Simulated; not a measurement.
# Quasiparticle gap of BiPO4 (P2_1/m), part 2 of 2

How far does one-shot GW move the HSE06 gap of BiPO4 (P2_1/m)?

HSE06, then G0W0 on it, plane waves, PAW. Known limits of the many-body steps: finite bands, screening cutoff and k mesh; no spin-orbit coupling in G0W0.

So far. Step 2 (HSE06 levels on the mesh and at listed points): Over mesh and listed points the gap is 5.249 eV, from k = (0.000, 0.450, 0.500) to k = (0.000, 0.000, 0.500). The least direct gap found is 5.550 eV, at k = (0.000, 0.000, 0.500). On the 4×2×4 mesh alone the same run gives 5.251 eV, so that mesh misses an edge of HSE06: 5.251 − 5.249 = +0.002 eV.

In doubt: masses and optical values from hybrid runs of this build are listed as unsure (step 3), which bears on the screening that GW takes from such a start.

### 3. G0W0 on the 4×2×4 mesh

G0W0 replaces the xc potential by a self-energy built once from the orbitals of the start. Levels are corrected in the window of bands that the input names, at points of the mesh.

This step: G0W0 on HSE06, plane waves, PAW; PAW set soft_1.

The input, input.yaml:

```yaml
crystal:
  lattice:
    - [4.709, 0.0, 0.0]
    - [0.0, 7.073, 0.0]
    - [-0.5294454425, 0.0, 4.8421409029]
  atoms:
    - { symbol: Bi, position: [0.1649166619, 0.75, 0.1375081822] }
    - { symbol: Bi, position: [0.8350833381, 0.25, 0.8624918178] }
    - { symbol: P, position: [0.3079813141, 0.25, 0.3742077107] }
    - { symbol: P, position: [0.6920186859, 0.75, 0.6257922893] }
    - { symbol: O, position: [0.2369304934, 0.25, 0.6770108465] }
    - { symbol: O, position: [0.7630695066, 0.75, 0.3229891535] }
    - { symbol: O, position: [0.365178234, 0.75, 0.6061505741] }
    - { symbol: O, position: [0.634821766, 0.25, 0.3938494259] }
    - { symbol: O, position: [0.1753072584, 0.4203437256, 0.2096047843] }
    - { symbol: O, position: [0.8246927416, 0.9203437256, 0.7903952157] }
    - { symbol: O, position: [0.8246927416, 0.5796562744, 0.7903952157] }
    - { symbol: O, position: [0.1753072584, 0.0796562744, 0.2096047843] }
kpoints:
  mp_grid: { grid: [4, 2, 4] }
hamiltonian:
  xc: hse06
  pseudopotentials: { kind: paw, paw: { folder: soft_1 } }
scf:
  occupations: { method: fixed }
gw:
  n_empty_bands: 884
  ecut_chi: 180.0
  qp_bands: [v4, c4]
  qp_kpoints: band_edges
  screening: { model: contour_deformation }
```

Command:

```sh
dft run input.yaml --threads 3 --pin off --max-ram 92160MiB --backend cuda --events-out ev --progress --plain --runs-dir out --devices 1 --max-vram 13GiB
```

Numbers of over 12 decimals in the logs are rounded to 6 here.

The log of the run:

```text
GPUs: using 1 of 1 available (devices: 1).
[...]
GPU FFT provider: cuFFT
GPU libraries: cuBLAS 13.8.2, cuFFT 12.4.0, cuSOLVER 12.3.4
Crystal: 12 atoms, lattice volume = 161.276 Å³
Basis set: ecut = 420 eV, 3135 PW (Γ)
Bands: 56, of which v1, the nominal top of the filled ones, is band 44 counted from 1 (43 counted from 0)
Symmetry: 4 space group operations
[...]
k-points: 20 of 32
[...]
GPU buffer pool allocated for 55296 grid points (all kernels)
[...]
SCF iter   1: F=—  HF=-30855.128823 eV  |F-HF|=—  |Δ(HF+E_count)|=         —  Δρ=9.28e-2  dr2=1.21e1  ethr=1.00e-1  ⟨swp⟩=5.3  Hψ=3735  notcnv=0
[...]
SCF iter   6: F=-30852.564654 eV  HF=-30852.565043 eV  |F-HF|=3.90e-4  |Δ(HF+E_count)|=   6.00e-5  Δρ=6.61e-4  dr2=5.82e-4  ethr=2.54e-6  ⟨swp⟩=3.6  Hψ=3106  notcnv=0
SCF 1 stopped early in 6 iterations: F = -30852.564654 eV  dr2 = 5.82e-4
[...]
GPU FFT provider: cuFFT
GPU libraries: cuBLAS 13.8.2, cuFFT 12.4.0, cuSOLVER 12.3.4
[...]
GPU buffer pool allocated for 55296 grid points (all kernels)
[...]
Frozen-core exchange: fock
SCF iter   1: F=—  HF=-30859.119422 eV  |F-HF|=—  |Δ(HF+E_count)|=         —  Δρ=8.48e-3  dr2=1.09e-1  ethr=6.62e-6  ⟨swp⟩=8.2  Hψ=5840  notcnv=0
[...]
SCF iter   6: F=-30859.111692 eV  HF=-30859.111706 eV  |F-HF|=1.47e-5  |Δ(HF+E_count)|=   3.24e-4  Δρ=1.23e-4  dr2=2.06e-5  ethr=2.30e-8  ⟨swp⟩=5.6  Hψ=4498  notcnv=0
SCF 2 stopped early in 6 iterations: F = -30859.111692 eV  dr2 = 2.06e-5
hybrid outer 1: dexx = +3.661e-2 eV, tail = 1.27e-4 eV
GPU FFT provider: cuFFT
GPU libraries: cuBLAS 13.8.2, cuFFT 12.4.0, cuSOLVER 12.3.4
GPU buffer pool allocated for 55296 grid points (all kernels)
[...]
Frozen-core exchange: fock
SCF iter   1: F=—  HF=-30859.111310 eV  |F-HF|=—  |Δ(HF+E_count)|=         —  Δρ=6.88e-5  dr2=6.74e-6  ethr=7.22e-7  ⟨swp⟩=4.5  Hψ=2654  notcnv=0
[...]
SCF iter   4: F=-30859.111312 eV  HF=-30859.111312 eV  |F-HF|=2.99e-8  |Δ(HF+E_count)|=   7.85e-8  Δρ=6.55e-6  dr2=4.17e-8  ethr=4.02e-11  ⟨swp⟩=2.1  Hψ=5398  notcnv=0
SCF 3 converged in 4 iterations: F = -30859.111312 eV  dr2 = 4.17e-8
[...]
NSCF: frozen V_eff on 20 k-points
Exchange-term sweep: 0 of 20 (spin, k) points
Exchange-term sweep: 1 of 20 (spin, k) points
Exchange-term sweep: 2 of 20 (spin, k) points
Exchange-term sweep: 3 of 20 (spin, k) points
Exchange-term sweep: 4 of 20 (spin, k) points
Exchange-term sweep: 5 of 20 (spin, k) points
Exchange-term sweep: 6 of 20 (spin, k) points
Exchange-term sweep: 7 of 20 (spin, k) points
Exchange-term sweep: 8 of 20 (spin, k) points
Exchange-term sweep: 9 of 20 (spin, k) points
Exchange-term sweep: 10 of 20 (spin, k) points
Exchange-term sweep: 11 of 20 (spin, k) points
Exchange-term sweep: 12 of 20 (spin, k) points
Exchange-term sweep: 13 of 20 (spin, k) points
Exchange-term sweep: 14 of 20 (spin, k) points
Exchange-term sweep: 15 of 20 (spin, k) points
Exchange-term sweep: 16 of 20 (spin, k) points
Exchange-term sweep: 17 of 20 (spin, k) points
Exchange-term sweep: 18 of 20 (spin, k) points
Exchange-term sweep: 19 of 20 (spin, k) points
Exchange-term sweep: 20 of 20 (spin, k) points
G₀W₀ screening: q 1/20
[... further progress lines ...]
[...]
Free energy (F): -30859.111312 eV
Frozen-core exchange: fock
[...]
Internal energy: -30859.111312 eV  (E = F + TS)
E sigma→0 (E₀):  -30859.111312 eV
Fermi energy:    5.682717 eV
[...]
--- Band table (eV; the first three rows and the last of 20) ---
  k-point 0: bands = [... 40 lower, 4.1982, 4.2471, 4.3379, 4.6835, 12.0133, 12.5450, 13.1764, 13.3677, ... 2 higher]
  k-point 1: bands = [... 40 lower, 4.4194, 4.5619, 4.6533, 4.6621, 11.8060, 12.3224, 12.7986, 12.8245, ... 2 higher]
  k-point 2: bands = [... 40 lower, 4.7328, 4.8851, 5.2789, 5.3837, 10.9335, 11.7666, 12.4812, 12.7694, ... 2 higher]
  k-point 19: bands = [... 40 lower, 4.9156, 4.9156, 5.1940, 5.1940, 11.9791, 11.9791, 12.3782, 12.3782, ... 2 higher]
  guard bands above this table: 6 of the run's 56 bands. The solve was not asked for them (output.publish_guard_bands: true or output.eigenvalues: true publishes all)
--- G₀W₀: contour deformation, 6 samples at zero and on the imaginary axis and 1 off it, 32 q-points, 884 empty bands' worth ---
  eigenvalues of the whole cell's RPA ε∞ on this k-mesh (on a slab, of 1 + 4πα/V) = 3.0679, 3.3009, 3.4278; static W/v taken at q = 0 is 0.306306
  gw.qp_kpoints: band_edges: 14 of 20 stored k-points solved, in 1 pass; an edge of the gap read off the rows below is read off those points alone
    valence top: of the k-points left out ik 4 came nearest to being solved in a further pass, in band 43 (counted from 1, as in the quasiparticle table): it holds the edge there only if its correction is more favourable than any solved in that band by at least 0.490 eV; those differ by 0.117 eV
    conduction bottom: of the k-points left out ik 6 came nearest to being solved in a further pass, in band 45 (counted from 1, as in the quasiparticle table): it holds the edge there only if its correction is more favourable than any solved in that band by at least 0.591 eV; those differ by 0.116 eV
    ik  band        ε_KS         Σx   Σc(E_QP)       V_xc       Z   E_QP_lin       E_QP  E_QP is
     2    41      4.7328   -26.4305     4.2064   -21.8417  0.7890     4.3489     4.3504  root
     2    42      4.8851   -26.7174     4.1730   -22.1951  0.7905     4.5347     4.5358  root
     2    43      5.2789   -24.8969     2.7080   -21.7622  0.8076     4.8508     4.8522  root
     2    44      5.3837   -24.7146     2.7187   -21.5639  0.8074     4.9503     4.9517  root
     2    45     10.9335    -9.6912    -3.5388   -13.7305  0.8549    11.4355    11.4341  root
     2    46     11.7666   -10.1552    -3.6258   -14.3333  0.8485    12.3208    12.3189  root
     2    47     12.4812   -10.4940    -3.6554   -14.7386  0.8437    13.0728    13.0705  root
     2    48     12.7694   -10.3501    -3.8557   -14.8443  0.8403    13.4110    13.4080  root
     3    41      4.3458   -25.8691     4.2029   -21.2427  0.7876     3.9204     3.9223  root
     3    42      4.3458   -25.8691     4.2029   -21.2427  0.7876     3.9204     3.9223  root
     3    43      4.7779   -25.5478     3.2958   -21.8517  0.8003     4.3762     4.3776  root
     3    44      4.7779   -25.5478     3.2958   -21.8517  0.8003     4.3762     4.3776  root
     3    45     12.2917    -9.8992    -3.7834   -14.2708  0.8468    12.8822    12.8799  root
     3    46     12.2917    -9.8992    -3.7834   -14.2708  0.8468    12.8822    12.8799  root
     3    47     12.5498   -11.4303    -3.7317   -15.8528  0.8410    13.2438    13.2405  root
     3    48     12.5498   -11.4303    -3.7317   -15.8528  0.8410    13.2438    13.2405  root
     5    41      4.7841   -26.4817     4.1311   -21.9951  0.7902     4.4275     4.4287  root
     5    42      4.7841   -26.4817     4.1311   -21.9951  0.7902     4.4275     4.4287  root
     5    43      5.6827   -24.8941     2.6008   -21.8641  0.8104     5.2521     5.2534  root
     5    44      5.6827   -24.8941     2.6008   -21.8641  0.8104     5.2521     5.2534  root
     5    45     11.4729   -10.6239    -3.5490   -14.7460  0.8487    12.0480    12.0460  root
     5    46     11.4729   -10.6239    -3.5490   -14.7460  0.8487    12.0480    12.0460  root
     5    47     12.3096   -10.1628    -3.8116   -14.5840  0.8477    12.9218    12.9193  root
     5    48     12.3096   -10.1628    -3.8116   -14.5840  0.8477    12.9218    12.9193  root
     8    41      4.7818   -26.3930     4.1658   -21.8540  0.7883     4.4073     4.4087  root
     8    42      4.9823   -24.9320     2.8637   -21.6388  0.8046     4.5513     4.5528  root
     8    43      4.9931   -26.7242     4.1789   -22.1936  0.7903     4.6402     4.6414  root
     8    44      5.2229   -24.6691     2.7235   -21.5008  0.8073     4.7766     4.7781  root
     8    45     11.6295   -10.6261    -3.5349   -14.7418  0.8482    12.2124    12.2103  root
     8    46     11.7846   -10.3746    -3.6294   -14.5932  0.8468    12.3760    12.3738  root
     8    47     12.5184   -10.4558    -3.6586   -14.7109  0.8438    13.1172    13.1148  root
     8    48     12.5538   -10.6383    -3.6883   -14.9432  0.8405    13.1732    13.1705  root
     9    41      4.6512   -24.9277     3.0966   -21.3944  0.8019     4.2128     4.2145  root
     9    42      4.6917   -26.3493     4.1054   -21.8881  0.7886     4.3347     4.3360  root
     9    43      4.8666   -26.4684     4.1594   -21.9474  0.7886     4.5036     4.5049  root
     9    44      4.9855   -24.9052     2.9658   -21.5094  0.8045     4.5541     4.5556  root
     9    45     11.4994   -10.2252    -3.6252   -14.4210  0.8496    12.0720    12.0700  root
     9    46     12.0218   -10.7013    -3.6174   -14.9139  0.8441    12.6194    12.6170  root
     9    47     12.7349   -11.0043    -3.7827   -15.4534  0.8400    13.4044    13.4012  root
     9    48     12.9731   -11.2109    -3.6521   -15.5176  0.8379    13.6308    13.6277  root
[...]
18    45     11.6375   -10.6601    -3.5607   -14.8050  0.8467    12.2239    12.2217  root
    18    46     11.6375   -10.6601    -3.5607   -14.8050  0.8467    12.2239    12.2217  root
    18    47     12.3204   -10.5610    -3.7948   -14.9919  0.8457    12.9592    12.9564  root
    18    48     12.3204   -10.5610    -3.7948   -14.9919  0.8457    12.9592    12.9564  root
    19    41      4.9156   -26.5608     4.1680   -22.0305  0.7896     4.5520     4.5533  root
    19    42      4.9156   -26.5608     4.1680   -22.0305  0.7896     4.5520     4.5533  root
    19    43      5.1940   -24.8460     2.6792   -21.7092  0.8095     4.7347     4.7363  root
    19    44      5.1940   -24.8460     2.6792   -21.7092  0.8095     4.7347     4.7363  root
    19    45     11.9791   -10.4862    -3.6182   -14.7021  0.8462    12.5792    12.5769  root
    19    46     11.9791   -10.4862    -3.6182   -14.7021  0.8462    12.5792    12.5769  root
    19    47     12.3782   -11.0584    -3.6988   -15.4100  0.8414    13.0340    13.0311  root
    19    48     12.3782   -11.0584    -3.6988   -15.4100  0.8414    13.0340    13.0311  root
```

It took 4.9 min on 1 × NVIDIA H100 80GB HBM3 (shared by 6 runs) with 3 threads of AMD EPYC 7R13 (Zen 3), shared host; peak memory 4.6 GiB.

Numbers from this step:

```
bands summed                                    : 928
RPA ε∞ on this mesh (eigenvalues)               : 3.068, 3.301, 3.428
plane waves in the screening matrix             : 883
q-points in the mesh                            : 32
G0W0 gap over the corrected points              : 6.181 eV
k of the valence top                            : 0, -0.5, -0.5
k of the conduction bottom                      : 0, 0, -0.5
starting gap on the mesh                        : 5.251 eV
Z at the valence top                            : 0.8104
Z at the conduction bottom                      : 0.8549
least direct G0W0 gap over the corrected points : 6.482 eV
```

Over 14 of 20 irreducible mesh points the G0W0 gap is 6.181 eV, from k = (0.000, -0.500, -0.500) to k = (0.000, 0.000, -0.500). The HSE06 gap of this run on the mesh is 5.251 eV. The two states that bound the G0W0 gap lie that far apart at the start, so the correction of the gap is 6.181 − 5.251 = +0.930 eV.

Labels follow the order of the start: v1 is the top filled band, c1 the lowest empty one; levels that stay degenerate share a row, the window can cut a multiplet, doubted levels are not marked in this list, bands outside the window were not corrected, and the list may be a part of the corrected levels. Levels before and after the correction, in eV, zero at the valence-band top of each column:

|  | conduction bottom | valence top |
| --- | --- | --- |
| HSE06 | 5.25 | 0.00 |
| G0W0 | 6.18 | 0.00 |

|  | level | occupation | energy (eV) |
| --- | --- | --- | --- |
| HSE06 | (0 0 -0.5) v3 | 2 | -0.798 |
| HSE06 | (0 0 -0.5) v2 | 2 | -0.404 |
| HSE06 | (0 0 -0.5) v1 | 2 | -0.299 |
| HSE06 | (0 0 -0.5) c1 | 0 | 5.251 |
| HSE06 | (0 0 -0.5) c2 | 0 | 6.084 |
| HSE06 | (0 0 -0.5) c3 | 0 | 6.799 |
| HSE06 | (0 -0.5 -0.5) v3 | 2 | -0.899 |
| HSE06 | (0 -0.5 -0.5) v2-v1 | 2 | 0.000 |
| HSE06 | (0 -0.5 -0.5) c1-c2 | 0 | 5.790 |
| HSE06 | (0 -0.5 -0.5) c3 | 0 | 6.627 |
| G0W0 | (0 0 -0.5) v3 | 2 | -0.718 |
| G0W0 | (0 0 -0.5) v2 | 2 | -0.401 |
| G0W0 | (0 0 -0.5) v1 | 2 | -0.302 |
| G0W0 | (0 0 -0.5) c1 | 0 | 6.181 |
| G0W0 | (0 0 -0.5) c2 | 0 | 7.065 |
| G0W0 | (0 0 -0.5) c3 | 0 | 7.817 |
| G0W0 | (0 -0.5 -0.5) v3 | 2 | -0.825 |
| G0W0 | (0 -0.5 -0.5) v2-v1 | 2 | 0.000 |
| G0W0 | (0 -0.5 -0.5) c1-c2 | 0 | 6.793 |
| G0W0 | (0 -0.5 -0.5) c3 | 0 | 7.666 |

The parts of the quasiparticle energy for the two states that bound the G0W0 gap, in eV on the run's own scale (QP = start + Σx + Σc − Vxc, with Σc at the quasiparticle energy):

| edge | k | band | start | Σx | Σc | Vxc | Z | QP |
| --- | --- | --- | --- | --- | --- | --- | --- | --- |
| valence top | (0.000, -0.500, -0.500) | 43 | 5.683 | −24.894 | 2.601 | −21.864 | 0.810 | 5.253 |
| conduction bottom | (0.000, 0.000, -0.500) | 45 | 10.934 | −9.691 | −3.539 | −13.730 | 0.855 | 11.434 |

For a hybrid start, Vxc holds its share of exact exchange.

### 4. The runs together

Each gap is the least one over the points named; times are wall times on shared hosts, not benchmarks. A G0W0 time includes the run's own self-consistent start. Runs with listed points see these and the mesh alone, so an edge that moves elsewhere is missed. Symmetry makes (0.000, 0.000, 0.500) and (0.000, 0.000, -0.500) one point.

| level | mesh | files, cutoff | bands summed, screening | points | gap (eV) | valence top | conduction bottom | least direct gap (eV) | time |
| --- | --- | --- | --- | --- | --- | --- | --- | --- | --- |
| HSE06 | 4×2×4 | soft_1 PAW, 420 eV | - | mesh and listed points | 5.249 | (0.000, 0.450, 0.500) | (0.000, 0.000, 0.500) | 5.550 | 56 s |
| G0W0@HSE06 | 4×2×4 | soft_1 PAW, 420 eV | 928, 180 eV | 14 of 20 irreducible mesh points | 6.181 | (0.000, -0.500, -0.500) | (0.000, 0.000, -0.500) | 6.482 | 4.9 min |

### 5. Outcome

```
HSE06 gap over mesh and listed points                : 5.249 eV, from k = (0.000, 0.450, 0.500) to k = (0.000, 0.000, 0.500)
G0W0@HSE06 gap over 14 of 20 irreducible mesh points : 6.181 eV, from k = (0.000, -0.500, -0.500) to k = (0.000, 0.000, -0.500)
GW settings                                          : 4×2×4 mesh, 884 empty bands, screening to 180 eV, PAW set soft_1 files
known limits                                         : finite bands, screening cutoff and k mesh; no spin-orbit coupling in G0W0
```

What this shows: Over 14 of 20 irreducible mesh points the G0W0 gap is 6.181 eV, from k = (0.000, -0.500, -0.500) to k = (0.000, 0.000, -0.500). The HSE06 gap of this run on the mesh is 5.251 eV. The two states that bound the G0W0 gap lie that far apart at the start, so the correction of the gap is 6.181 − 5.251 = +0.930 eV. The valence state moves by 5.253 − 5.683 = −0.430 eV and the conduction state by 11.434 − 10.934 = +0.500 eV, on the run's own scale; how far single levels stand from their limit in bands is not shown. Over mesh and listed points, HSE06 puts the valence top at k = (0.000, 0.450, 0.500), where no G0W0 correction was computed. The G0W0 gap over the whole zone is therefore not known from this run; at its settings it can only be equal to or under the 6.181 eV found, and no correction is carried over from another point. For the start itself the gap is 5.249 eV over mesh and listed points and 5.251 eV on the mesh of the G0W0 run. No second run with other bands and screening cutoff is shown, so the distance to the basis limit is not known. On another start, G0W0@r2SCAN runs of this series (4×2×4 mesh, soft_1 PAW; not shown as steps) give 5.619 eV with 189 bands and 54 eV, 5.648 eV with 455 bands and 108 eV and 5.824 eV with 928 bands and 180 eV. G0W0 on other starts in this series, not shown as steps and not all at these settings: 5.824 eV on r2SCAN (4×2×4, soft_1 PAW, 928 bands, 180 eV) and 6.381 eV on PBE0 (4×2×4, soft_1 PAW, 928 bands, 180 eV). Two runs of this series at another level, not shown as steps, test spin-orbit coupling. r2SCAN+SOC against r2SCAN: 3.859 − 4.503 = −0.644 eV, with the same mesh, set of files (read in its fully relativistic form for the spin-orbit run) and cutoff, and both edges at the same k points. The spin-orbit run sees mesh and listed points alone, so its gap is an upper bound: the coupling can move an edge off these points, and the change over the zone, its sign included where it is small, is not known. What spin-orbit coupling does to the G0W0 levels was not computed, so no sum with the G0W0 gap is formed. The G0W0 runs are scalar-relativistic. No pair of G0W0 runs that differ in the mesh alone is shown (4×2×4 is a supercell whose nearest images lie 14 Å apart), so the error from the mesh is not known here. G0W0 is shown with one set of atomic data (soft_1 PAW), so the error from the files is not known here.

[Paths, hosts, dates, memory and timing lines, banners, echoed tables and standing remarks are left out of the program output.]

[Logs are printed without paths, hosts, clocks, repeated set-up lines and the standing remarks that a program may print on its own settings, such as how far it seeks lower states.]

[Runs of the session that timed out or met a known fault of the program may be left out.]

[Cells called generated may have been cut or substituted from an entry of the Crystallography Open Database or the Materials Project.]

[Hosts, paths, dates, database ids (printed as entryN), source tags and the programs' standing remarks are cut or masked in the printed files.]

[Where an RPA ε∞ is given, it is that of the G0W0 mesh and is not shown converged in it. Names of k-points follow the symmetry that the program found, which can be lower than the space group named. Band edges on a path are those of the sampled points; other points can move an edge, and change direct to indirect where valleys lie close.]

[Hybrid gaps are those of their k-mesh and are not shown converged in it.]
